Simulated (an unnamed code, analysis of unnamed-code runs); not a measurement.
# AlN (P6_3mc): V_N, q = +1

How does the lattice of AlN (P6_3mc) respond to V_N at charge +1, and which states lie at the filling edge? The model is a cell of 72 host atoms with 1 N taken out.

Calculated with the unnamed code; plane-wave PAW DFT, PBE; relaxation and single points of a defect supercell at fixed charge in a uniform background.

## 1. Starting point

The cell holds 71 atoms: 36 Al and 35 N. Its edges and angles: a = 9.389 Å, b = 9.389 Å, c = 10.035 Å, α = 90.0°, β = 90.0°, γ = 120.0°. It derives from AlN (space group P6_3mc). Nearest the centre at fractional (0.556, 0.444, 0.440): Al26 at 1.90 Å, Al57 at 1.90 Å, Al34 at 1.90 Å, Al33 at 1.91 Å, N32 at 3.09 Å, N63 at 3.09 Å, N39 at 3.09 Å, N28 at 3.09 Å. The cell carries charge +1.

Structure file:

```xyz
71
Lattice="9.3893 0.0000 0.0000 -4.6946 8.1313 0.0000 0.0000 0.0000 10.0348" Properties=species:S:1:pos:R:3 pbc="T T T"
Al    1.5649    0.9035    2.5049
Al    0.0000    1.8070    5.0136
N     1.5649    0.9035    4.4192
N     0.0000    1.8070    1.9104
Al    1.5649    0.9035    7.5223
Al    0.0000    1.8070   10.0310
N     1.5649    0.9035    9.4366
N     0.0000    1.8070    6.9279
Al    0.0000    3.6139    2.5049
Al   -1.5649    4.5174    5.0136
N     0.0000    3.6139    4.4192
N    -1.5649    4.5174    1.9104
Al    0.0000    3.6139    7.5223
Al   -1.5649    4.5174   10.0310
N     0.0000    3.6139    9.4366
N    -1.5649    4.5174    6.9279
Al   -1.5649    6.3244    2.5049
Al   -3.1298    7.2279    5.0136
N    -1.5649    6.3244    4.4192
N    -3.1298    7.2279    1.9104
Al   -1.5649    6.3244    7.5223
Al   -3.1298    7.2279   10.0310
N    -1.5649    6.3244    9.4366
N    -3.1298    7.2279    6.9279
Al    4.6946    0.9035    2.5049
Al    3.1298    1.8070    5.0136
N     4.6946    0.9035    4.4192
N     3.1298    1.8070    1.9104
Al    4.6946    0.9035    7.5223
Al    3.1298    1.8070   10.0310
N     4.6946    0.9035    9.4366
N     3.1298    1.8070    6.9279
Al    3.1298    3.6139    2.5049
Al    1.5649    4.5174    5.0136
N     1.5649    4.5174    1.9104
Al    3.1298    3.6139    7.5223
Al    1.5649    4.5174   10.0310
N     3.1298    3.6139    9.4366
N     1.5649    4.5174    6.9279
Al    1.5649    6.3244    2.5049
Al    0.0000    7.2279    5.0136
N     1.5649    6.3244    4.4192
N     0.0000    7.2279    1.9104
Al    1.5649    6.3244    7.5223
Al    0.0000    7.2279   10.0310
N     1.5649    6.3244    9.4366
N     0.0000    7.2279    6.9279
Al    7.8244    0.9035    2.5049
Al    6.2595    1.8070    5.0136
N     7.8244    0.9035    4.4192
N     6.2595    1.8070    1.9104
Al    7.8244    0.9035    7.5223
Al    6.2595    1.8070   10.0310
N     7.8244    0.9035    9.4366
N     6.2595    1.8070    6.9279
Al    6.2595    3.6139    2.5049
Al    4.6946    4.5174    5.0136
N     6.2595    3.6139    4.4192
N     4.6946    4.5174    1.9104
Al    6.2595    3.6139    7.5223
Al    4.6946    4.5174   10.0310
N     6.2595    3.6139    9.4366
N     4.6946    4.5174    6.9279
Al    4.6946    6.3244    2.5049
Al    3.1298    7.2279    5.0136
N     4.6946    6.3244    4.4192
N     3.1298    7.2279    1.9104
Al    4.6946    6.3244    7.5223
Al    3.1298    7.2279   10.0310
N     4.6946    6.3244    9.4366
N     3.1298    7.2279    6.9279
```

Screening for the image-charge correction: ε∞ = (4.49, 4.49, 4.72), ε0 = (8.15, 8.15, 9.65), computed on the host (DFPT, PBEsol, on the r2SCAN cell), and a cell off the functional's own equilibrium shifts the ionic part.

The cell's shortest repeat is 9.4 Å.

## 2. Relaxation, PBE

Each atom starts 0.05 Å or so off its site in a random direction: a symmetric start keeps its symmetry, and would miss off-centre moves and Jahn–Teller distortions. Forces are taken at the zone centre alone. The cell holds 1 electron fewer than the neutral one, with a uniform background that keeps it neutral on the whole.

qp1.relax_smeared/input.yaml reads:

```yaml
crystal:
  lattice:
    - [9.38927087, 9.0e-08, 0.0]
    - [-4.69463551, 8.13134706, 0.0]
    - [0.0, 0.0, 10.03480661]
  atoms:
    - { symbol: Al, position: [0.22222222, 0.11111111, 0.24961769] }
    - { symbol: Al, position: [0.11111111, 0.22222222, 0.49961769] }
    - { symbol: "N", position: [0.22222222, 0.11111111, 0.44038231] }
    - { symbol: "N", position: [0.11111111, 0.22222222, 0.19038231] }
    - { symbol: Al, position: [0.22222222, 0.11111111, 0.74961769] }
    - { symbol: Al, position: [0.11111111, 0.22222222, 0.99961769] }
    - { symbol: "N", position: [0.22222222, 0.11111111, 0.94038231] }
    - { symbol: "N", position: [0.11111111, 0.22222222, 0.69038231] }
    - { symbol: Al, position: [0.22222222, 0.44444444, 0.24961769] }
    - { symbol: Al, position: [0.11111111, 0.55555556, 0.49961769] }
    - { symbol: "N", position: [0.22222222, 0.44444444, 0.44038231] }
    - { symbol: "N", position: [0.11111111, 0.55555556, 0.19038231] }
    - { symbol: Al, position: [0.22222222, 0.44444444, 0.74961769] }
    - { symbol: Al, position: [0.11111111, 0.55555556, 0.99961769] }
    - { symbol: "N", position: [0.22222222, 0.44444444, 0.94038231] }
    - { symbol: "N", position: [0.11111111, 0.55555556, 0.69038231] }
    - { symbol: Al, position: [0.22222222, 0.77777778, 0.24961769] }
    - { symbol: Al, position: [0.11111111, 0.88888889, 0.49961769] }
    - { symbol: "N", position: [0.22222222, 0.77777778, 0.44038231] }
    - { symbol: "N", position: [0.11111111, 0.88888889, 0.19038231] }
    - { symbol: Al, position: [0.22222222, 0.77777778, 0.74961769] }
    - { symbol: Al, position: [0.11111111, 0.88888889, 0.99961769] }
    - { symbol: "N", position: [0.22222222, 0.77777778, 0.94038231] }
    - { symbol: "N", position: [0.11111111, 0.88888889, 0.69038231] }
    - { symbol: Al, position: [0.55555556, 0.11111111, 0.24961769] }
    - { symbol: Al, position: [0.44444444, 0.22222222, 0.49961769] }
    - { symbol: "N", position: [0.55555556, 0.11111111, 0.44038231] }
    - { symbol: "N", position: [0.44444444, 0.22222222, 0.19038231] }
    - { symbol: Al, position: [0.55555556, 0.11111111, 0.74961769] }
    - { symbol: Al, position: [0.44444444, 0.22222222, 0.99961769] }
    - { symbol: "N", position: [0.55555556, 0.11111111, 0.94038231] }
    - { symbol: "N", position: [0.44444444, 0.22222222, 0.69038231] }
    - { symbol: Al, position: [0.55555556, 0.44444444, 0.24961769] }
    - { symbol: Al, position: [0.44444444, 0.55555556, 0.49961769] }
    - { symbol: "N", position: [0.44444444, 0.55555556, 0.19038231] }
    - { symbol: Al, position: [0.55555556, 0.44444444, 0.74961769] }
    - { symbol: Al, position: [0.44444444, 0.55555556, 0.99961769] }
    - { symbol: "N", position: [0.55555556, 0.44444444, 0.94038231] }
    - { symbol: "N", position: [0.44444444, 0.55555556, 0.69038231] }
    - { symbol: Al, position: [0.55555556, 0.77777778, 0.24961769] }
    - { symbol: Al, position: [0.44444444, 0.88888889, 0.49961769] }
    - { symbol: "N", position: [0.55555556, 0.77777778, 0.44038231] }
    - { symbol: "N", position: [0.44444444, 0.88888889, 0.19038231] }
    - { symbol: Al, position: [0.55555556, 0.77777778, 0.74961769] }
    - { symbol: Al, position: [0.44444444, 0.88888889, 0.99961769] }
    - { symbol: "N", position: [0.55555556, 0.77777778, 0.94038231] }
    - { symbol: "N", position: [0.44444444, 0.88888889, 0.69038231] }
    - { symbol: Al, position: [0.88888889, 0.11111111, 0.24961769] }
    - { symbol: Al, position: [0.77777778, 0.22222222, 0.49961769] }
    - { symbol: "N", position: [0.88888889, 0.11111111, 0.44038231] }
    - { symbol: "N", position: [0.77777778, 0.22222222, 0.19038231] }
    - { symbol: Al, position: [0.88888889, 0.11111111, 0.74961769] }
    - { symbol: Al, position: [0.77777778, 0.22222222, 0.99961769] }
    - { symbol: "N", position: [0.88888889, 0.11111111, 0.94038231] }
    - { symbol: "N", position: [0.77777778, 0.22222222, 0.69038231] }
    - { symbol: Al, position: [0.88888889, 0.44444444, 0.24961769] }
    - { symbol: Al, position: [0.77777778, 0.55555556, 0.49961769] }
    - { symbol: "N", position: [0.88888889, 0.44444444, 0.44038231] }
    - { symbol: "N", position: [0.77777778, 0.55555556, 0.19038231] }
    - { symbol: Al, position: [0.88888889, 0.44444444, 0.74961769] }
    - { symbol: Al, position: [0.77777778, 0.55555556, 0.99961769] }
    - { symbol: "N", position: [0.88888889, 0.44444444, 0.94038231] }
    - { symbol: "N", position: [0.77777778, 0.55555556, 0.69038231] }
    - { symbol: Al, position: [0.88888889, 0.77777778, 0.24961769] }
    - { symbol: Al, position: [0.77777778, 0.88888889, 0.49961769] }
    - { symbol: "N", position: [0.88888889, 0.77777778, 0.44038231] }
    - { symbol: "N", position: [0.77777778, 0.88888889, 0.19038231] }
    - { symbol: Al, position: [0.88888889, 0.77777778, 0.74961769] }
    - { symbol: Al, position: [0.77777778, 0.88888889, 0.99961769] }
    - { symbol: "N", position: [0.88888889, 0.77777778, 0.94038231] }
    - { symbol: "N", position: [0.77777778, 0.88888889, 0.69038231] }
  host:
    repeats: [3, 3, 2]
    atoms:
      - { symbol: Al, position: [0.66666667, 0.33333333, 0.49923537] }
      - { symbol: Al, position: [0.33333333, 0.66666667, 0.99923537] }
      - { symbol: "N", position: [0.66666667, 0.33333333, 0.88076463] }
      - { symbol: "N", position: [0.33333333, 0.66666667, 0.38076463] }
total_charge: 1
basis:
  ecutwfc: 420
  xc_grid: 2
hamiltonian:
  xc: pbe
  pseudopotentials: { kind: paw, paw: { folder: soft_1 } }
kpoints:
  mp_grid: { grid: [1, 1, 1] }
scf:
  occupations: { method: fermi_dirac, width: 0.01 }
  max_iter: 60
output:
  forces: true
  charged_corrections:
    epsilon: [4.49, 4.49, 4.72]
    static_epsilon: [8.15, 8.15, 9.65]
    defect_position: [0.555556, 0.444444, 0.440382]
relax:
  f_tol: 0.01
  max_steps: 80
  random_displacement: { amplitude: 0.05, seed: 6717 }
checkpoint:
  write: "../qp1.relax_smeared.run"
  compress: false
  write_wavefunctions: true
  write_every: 100000
```

The run is started by

```bash
$ dft run input.yaml --threads 4 --pin off --max-ram 7536MiB --backend cpu --events-out ev --progress --plain --runs-dir out
```

Numbers of over 12 decimals in the logs are rounded to 6 here.

Output:

```text
[... repeated set-up lines and file paths are left out, and long positions are rounded to six places ...]
Engine: dft, aarch64-unknown-linux-gnu
Pseudopotentials: kind: paw
Pseudopotential: Al, paw, valence charge 3, recommended cutoff 420 eV (normal), soft_1/Al.paw
Pseudopotential: N, paw, valence charge 5, recommended cutoff 420 eV (normal), soft_1/N.paw
Functional definition: PBE
  parameter kappa = 0.804
  parameter beta = 0.066725
  exchange = pbe_x(kappa = kappa, mu = beta*pi^2/3)
  correlation = pbe_c(beta = beta)
Crystal: 71 atoms, lattice volume = 766.132 Å³
Basis set: ecut = 420 eV, 14913 PW (Γ), exchange–correlation on 128×128×144 points (8 copies of the dense FFT grid, shifted against one another)
Bands: 212, of which v1, the nominal top of the filled ones, is band 141 counted from 1 (140 counted from 0)
Symmetry: 1 space group operations
k-points: 1
Non-local potential: Al, projectors of the file, l = 0: 2, l = 1: 2, l = 2: 1
Non-local potential: N, projectors of the file, l = 0: 2, l = 1: 2, l = 2: 1
PAW form: soft (Blöchl's): semilocal exchange-correlation on the pseudo side does not see the compensation charge
PAW one-centre angular grid: Al, 110 points (default); XC on 64 Gauss nodes
PAW one-centre angular grid: N, 110 points (default); XC on 64 Gauss nodes
Initial density: superposition of atomic densities (chi_scale 0.1, normalization cell, long waves kept (reshape's long-wave potential 0.19 eV rms))
Initial wavefunctions: pseudopotential atomic-orbital guess
Functional: x = pbe(κ = 0.804, μ = 0.219515), c = pbe(β = 0.066725)
SCF iter   1: F=—  HF=-32943.752813 eV  |F-HF|=—  |Δ(HF+E_count)|=         —  Δρ=1.40e-1  dr2=1.87e2  ethr=3.10e-3  ⟨swp⟩=6.0  Hψ=937  notcnv=0  defer=2
preconditioner: auto → Resta (q_TF=auto, 2.310 Å⁻¹)  ε∞=3.6  [insulator: Δε(μ)=4.105 eV  Ē_g=13.902 eV  σ=0.010 eV  W_gap=1.00  n_scr=156 (ndim 8)  ℏωp=22.5 eV  f_vac=0.000  D(μ)=0.00/eV (n_scr^D=0)  ε∞_Penn≈3.6]
SCF iter   2: F=—  HF=-32890.838002 eV  |F-HF|=—  |Δ(HF+E_count)|=    5.29e1  Δρ=4.65e-2  dr2=9.29e0  ethr=3.10e-3  ⟨swp⟩=3.0  Hψ=449  notcnv=0  defer=67
SCF iter   3: F=—  HF=-32889.419818 eV  |F-HF|=—  |Δ(HF+E_count)|=    1.42e0  Δρ=2.47e-2  dr2=2.78e0  ethr=3.10e-3  ⟨swp⟩=1.0  Hψ=244  notcnv=0  defer=67
SCF iter   4: F=—  HF=-32889.236035 eV  |F-HF|=—  |Δ(HF+E_count)|=   1.84e-1  Δρ=1.77e-3  dr2=1.88e-2  ethr=9.84e-4  ⟨swp⟩=2.0  Hψ=149  notcnv=0  defer=67
SCF iter   5: F=—  HF=-32889.254658 eV  |F-HF|=—  |Δ(HF+E_count)|=   1.86e-2  Δρ=4.27e-4  dr2=1.34e-3  ethr=6.66e-6  ⟨swp⟩=2.0  Hψ=290  notcnv=0  defer=67
SCF iter   6: F=—  HF=-32889.255774 eV  |F-HF|=—  |Δ(HF+E_count)|=   1.12e-3  Δρ=1.16e-4  dr2=9.48e-5  ethr=4.75e-7  ⟨swp⟩=2.0  Hψ=290  notcnv=0  defer=67
SCF iter   7: F=—  HF=-32889.255797 eV  |F-HF|=—  |Δ(HF+E_count)|=   2.35e-5  Δρ=2.31e-5  dr2=3.64e-6  ethr=3.36e-8  ⟨swp⟩=2.0  Hψ=284  notcnv=0  defer=67
SCF iter   8: F=-32889.255798 eV  HF=-32889.255798 eV  |F-HF|=8.16e-8  |Δ(HF+E_count)|=   1.04e-6  Δρ=5.36e-6  dr2=1.85e-7  ethr=8.87e-10  ⟨swp⟩=3.0  Hψ=498  notcnv=0
SCF 1 converged in 8 iterations: F = -32889.255798 eV  dr2 = 1.85e-7
  greatest PAW one-centre occupation: 0.789 electrons in one spin orbital (limit 2), on the N atom at site 69 (counted from 0), in its partial waves of l = 0
relax step   1: F+E_penalty+E_count = -32889.25579806 eV  Δ(F+E_penalty+E_count) = +0.000e0 eV  max|allowed force component| = 1.845e0 eV/Å  Δτ_max = 0.0000 Å  (8 SCF iters, dr2 threshold 2.50e-6 eV, accepted)
[... the SCF cycles and remarks between the steps are left out from here to the last step ...]
relax step   2: F+E_penalty+E_count = -32890.68664598 eV  Δ(F+E_penalty+E_count) = -1.431e0 eV  max|allowed force component| = 1.134e0 eV/Å  Δτ_max = 0.1533 Å  (6 SCF iters, dr2 threshold 1.00e-4 eV, accepted)
relax step   3: F+E_penalty+E_count = -32891.26343122 eV  Δ(F+E_penalty+E_count) = -5.768e-1 eV  max|allowed force component| = 1.035e-1 eV/Å  Δτ_max = 0.0657 Å  (5 SCF iters, dr2 threshold 8.03e-5 eV, accepted)
relax step   4: F+E_penalty+E_count = -32891.26693081 eV  Δ(F+E_penalty+E_count) = -3.500e-3 eV  max|allowed force component| = 3.252e-2 eV/Å  Δτ_max = 0.0193 Å  (5 SCF iters, dr2 threshold 6.70e-7 eV, accepted)
SCF iter   1: F=—  HF=-32891.266958 eV  |F-HF|=—  |Δ(HF+E_count)|=         —  Δρ=1.58e-4  dr2=2.55e-4  ethr=1.83e-6  ⟨swp⟩=5.0  Hψ=581  notcnv=0  defer=51
SCF iter   2: F=—  HF=-32891.266903 eV  |F-HF|=—  |Δ(HF+E_count)|=   5.51e-5  Δρ=8.07e-5  dr2=5.97e-5  ethr=9.06e-8  ⟨swp⟩=1.0  Hψ=244  notcnv=0  defer=51
SCF iter   3: F=—  HF=-32891.267226 eV  |F-HF|=—  |Δ(HF+E_count)|=   3.23e-4  Δρ=3.54e-5  dr2=9.12e-6  ethr=2.12e-8  ⟨swp⟩=2.0  Hψ=278  notcnv=0  defer=51
SCF iter   4: F=—  HF=-32891.267225 eV  |F-HF|=—  |Δ(HF+E_count)|=   1.39e-6  Δρ=9.01e-6  dr2=5.01e-7  ethr=3.23e-9  ⟨swp⟩=2.0  Hψ=284  notcnv=0  defer=51
SCF iter   5: F=-32891.267225 eV  HF=-32891.267225 eV  |F-HF|=2.52e-8  |Δ(HF+E_count)|=   8.86e-8  Δρ=2.29e-6  dr2=4.00e-8  ethr=3.55e-11  ⟨swp⟩=3.0  Hψ=498  notcnv=0
SCF 5 converged in 5 iterations: F = -32891.267225 eV  dr2 = 4.00e-8
relax step   5: F+E_penalty+E_count = -32891.26722463 eV  Δ(F+E_penalty+E_count) = -2.938e-4 eV  max|allowed force component| = 6.536e-3 eV/Å  Δτ_max = 0.0103 Å  (5 SCF iters, accepted)
NSCF: frozen V_eff on 1 k-points
the band table was solved once a step of the walk had ended and its energy, with any forces and stress, was formed, with the checks that follow a solve (1039 applications of the Hamiltonian). They found nothing against the state; [...]
SCF converged after 5 iterations
Free energy (F): -32891.267225 eV
Harris-Foulkes:  -32891.267225 eV  (|F-HF|=2.52e-8)
Internal energy: -32891.267225 eV  (E = F + TS)
E sigma→0 (E₀):  -32891.267225 eV
Fermi energy:    8.871551 eV
--- Per-component energies (eV) ---
  E_band       = 482.147150
  E_kinetic    = 5475.153678
  E_local      = -7708.688644  (includes V_loc(G=0)·N_el)
  E_nonlocal   = 1558.035348
  E_hartree    = 2875.302190
  E_xc         = -3486.763432
  E_vxc        = -3750.870886  (∫ρ·V_xc dr)
  E_paw        = -21390.006475  (= ΣΔE_a)
  E_vpaw       = -842.115402  (= ΣTr[D̂ρ^β])
  E_aug_tail   = 0.030141  (compensation charges beyond the density's cutoff)
  E_ewald      = -10214.330031
  E_smearing   = -0.000000  (= −TS)
  E_closure    = -0.000000  (closes the sum)
  E_deformation_potential = 16.710783  (in the stress; not in F)
  Σ components = -32891.267225   (vs F -32891.267225, Δ=0.00e0)
--- Forces (eV/Å), atoms counted from 1 ---
  atom   1  Al    -0.00041780    -0.00063415     0.00074415
  atom   2  Al     0.00067269    -0.00027181     0.00088803
  [... 23 atoms left out ...]
  atom  26  Al    -0.00010861     0.00047018     0.00278483
  [... 1 atom left out ...]
  atom  28  N     -0.00014449    -0.00312170    -0.00033157
  [... 3 atoms left out ...]
  atom  32  N      0.00003672    -0.00140989     0.00197155
  atom  33  Al     0.00064703    -0.00099441     0.00068967
  atom  34  Al     0.00057751    -0.00080947     0.00445404
  atom  35  N     -0.00212272     0.00176791     0.00005267
  [... 3 atoms left out ...]
  atom  39  N     -0.00115339     0.00100940     0.00209029
  [... 17 atoms left out ...]
  atom  57  Al    -0.00032176    -0.00063629     0.00378566
  [... 1 atom left out ...]
  atom  59  N      0.00215837     0.00191330     0.00001001
  [... 3 atoms left out ...]
  atom  63  N      0.00136154     0.00085425     0.00201301
  [... 8 atoms left out ...]
  max |Σ_I F_I| component: 3.12e-5 eV/Å
--- Charged-cell corrections in eV (Makov–Payne, q = +1.000 e, ε = [8.150, 8.150, 9.650]) ---
  F (periodic)     = -32891.267225  (uncorrected; the corrections below are reported, never added to it)
  E_corr1          = +0.260789  (monopole, q²α_M/2ε̄L, of the cell on which ε is isotropic)
  F Makov-Payne    = -32891.006435  (F + E_corr1; no measured alignment; for a localised charge, not one spread in a band: unchecked)
  no potential alignment in this run, which stands beside a crystal: run the host's input off dft write-host-input, and read the two finished runs by dft place-levels (neither reads a slab, a wire or a sheet, whose cell leaves a vacuum)
--- Band table (eV) ---
  k-point 0: bands = ["-8.1295", "-7.3081", "-7.2722", "-7.0073", [... 204 left out ...] "17.0689", "17.0864", "17.1709", "17.2662"]
--- Relaxed structure (5 steps of the walk, 5 accepted, 0 SCFs on fresh bases) ---
  F+E_penalty+E_count = -32891.26722463 eV   max|allowed force component| = 6.536e-3 eV/Å
  atoms:
    - { symbol: Al, position: [0.220549, 0.110956, 0.248824] }
    - { symbol: Al, position: [0.109585, 0.221871, 0.500379] }
    [... 23 atoms left out ...]
    - { symbol: Al, position: [0.441045, 0.216715, 0.501375] }
    [... 1 atom left out ...]
    - { symbol: N, position: [0.443835, 0.222295, 0.191863] }
    [... 3 atoms left out ...]
    - { symbol: N, position: [0.444360, 0.223347, 0.690336] }
    - { symbol: Al, position: [0.554964, 0.444567, 0.238498] }
    - { symbol: Al, position: [0.441050, 0.558480, 0.501358] }
    - { symbol: N, position: [0.443826, 0.555694, 0.191860] }
    [... 3 atoms left out ...]
    - { symbol: N, position: [0.444359, 0.555160, 0.690325] }
    [... 17 atoms left out ...]
    - { symbol: Al, position: [0.782799, 0.558477, 0.501365] }
    [... 1 atom left out ...]
    - { symbol: N, position: [0.777234, 0.555690, 0.191862] }
    [... 3 atoms left out ...]
    - { symbol: N, position: [0.776172, 0.555161, 0.690329] }
    [... 8 atoms left out ...]
```

The job ended after 17 s (4 threads of Arm Neoverse V2, shared host; peak memory 0.82 GiB).

Relaxation path:

| step | energy less that of the first step (eV) | largest force component (eV/Å) |
| --- | --- | --- |
| 1 | 0.0000 | 1.8451 |
| 2 | -1.4308 | 1.1337 |
| 3 | -2.0076 | 0.1035 |
| 4 | -2.0111 | 0.0325 |
| 5 | -2.0114 | 0.0065 |

The atoms that moved most (Å, from the sites as typed, ahead of the random displacement, the mean shift of all atoms taken out):

| atom | dx | dy | dz | length |
| --- | --- | --- | --- | --- |
| Al33 | 0.000 | 0.000 | -0.114 | 0.114 |
| Al26 | 0.000 | -0.046 | 0.016 | 0.048 |
| Al34 | -0.040 | 0.023 | 0.016 | 0.048 |
| Al57 | 0.040 | 0.023 | 0.016 | 0.048 |
| N38 | 0.000 | 0.000 | 0.016 | 0.016 |
| Al37 | -0.007 | 0.004 | -0.012 | 0.015 |
| Al61 | 0.007 | 0.004 | -0.012 | 0.015 |
| Al30 | 0.000 | -0.008 | -0.012 | 0.015 |

The largest force component ends at 0.0065 eV/Å, within the tolerance of 0.01 eV/Å. The energy fell by 2.01 eV, counted from the randomly displaced start.

The atoms nearest to the centre after the run:

| atom | distance (Å) |
| --- | --- |
| Al57 | 1.946 |
| Al26 | 1.950 |
| Al34 | 1.956 |
| Al33 | 2.026 |
| N59 | 3.077 |
| N28 | 3.079 |
| N35 | 3.083 |
| N63 | 3.084 |
| N32 | 3.086 |
| N39 | 3.090 |
| Al36 | 3.115 |
| N58 | 3.116 |
| N27 | 3.119 |
| N66 | 3.120 |
| N3 | 3.125 |
| N42 | 3.126 |

(Continued in part 2 of 2.)

[Logs are printed without paths, hosts, clocks, repeated set-up lines and the standing remarks that a program may print on its own settings, such as how far it seeks lower states.]

[Hosts, paths, dates, database ids (printed as entryN), source tags and the programs' standing remarks are cut or masked in the printed files.]

[A defect's name tells the site on which it was built; relaxed atoms can leave that site.]

[For some hosts the program warned that the k-mesh of the response run may be too coarse for force constants and the static dielectric constant; such warnings are not shown here.]
